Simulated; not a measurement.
In doubt: one-shot GW on d or f shells is unsure, so the values of those runs are not to be relied on; masses and optical values from hybrid runs of this build are listed as unsure (in some of the runs), which bears on the screening that GW takes from such a start.

Two G0W0 runs on BaCu2SnS4 (P3_121).

```
Ba Cu Sn S
1.0
     6.43650    0.00000    0.00000
    -3.21825    5.57417    0.00000
     0.00000    0.00000   15.83099
Ba Cu Sn S
3 6 3 12
Direct
  0.42640 0.42640 0.50000
  0.00000 0.57360 0.16667
  0.57360 0.00000 0.83333
  0.36978 0.43384 0.74520
  0.93594 0.56616 0.92147
  0.43384 0.36978 0.25480
  0.06406 0.63022 0.41187
  0.56616 0.93594 0.07853
  0.63022 0.06406 0.58813
  0.70499 0.00000 0.33333
  0.00000 0.70499 0.66667
  0.29501 0.29501 0.00000
  0.76519 0.65191 0.33582
  0.88672 0.23481 0.00249
  0.34809 0.11328 0.66915
  0.11328 0.34809 0.33085
  0.23481 0.88672 0.99751
  0.65191 0.76519 0.66418
  0.93959 0.44045 0.54641
  0.50086 0.06041 0.21308
  0.06041 0.50086 0.78692
  0.44045 0.93959 0.45359
  0.49914 0.55955 0.12026
  0.55955 0.49914 0.87974
```

The cell and positions are those that the Materials Project relaxed with its own functionals (PBE, PBE+U or r2SCAN), kept fixed. Spin-orbit coupling is left out unless a run names it. PAW set soft_2, made with PBE.

The first (start r2SCAN, 3×3×2 mesh, 691 empty bands, screening to 66 eV; 1 × NVIDIA GB200 with 32 threads of Arm Neoverse V2, shared host) gave, on its mesh: starting gap 0.64 eV, G0W0 gap 1.13 eV, RPA ε∞ (mean) 10.41, 19 s.

The second gave: starting gap 1.48 eV, G0W0 gap 1.60 eV, RPA ε∞ (mean) 5.61, 4.2 min.

**Question.** What was changed in the input? Choose among start, files, mesh, bands and cutoff, frequency model or another key.

Changed: start from r2SCAN to HSE06 and mesh from 3×3×2 to 6×6×2. A jump of this size in the start, with ε∞ moving the other way, marks another functional. Other changes could give like numbers; this is the one that was made.

Limits: not at the basis limit; d shell near the gap, gap tends to lie low; no spin-orbit coupling; coarse k mesh.

[Paths, hosts, dates, memory and timing lines, banners, echoed tables and standing remarks are left out of the program output.]

[Logs are printed without paths, hosts, clocks, repeated set-up lines and the standing remarks that a program may print on its own settings, such as how far it seeks lower states.]

[Runs of the session that timed out or met a known fault of the program may be left out.]

[Cells called generated may have been cut or substituted from an entry of the Crystallography Open Database or the Materials Project.]

[Hosts, paths, dates, database ids (printed as entryN), source tags and the programs' standing remarks are cut or masked in the printed files.]
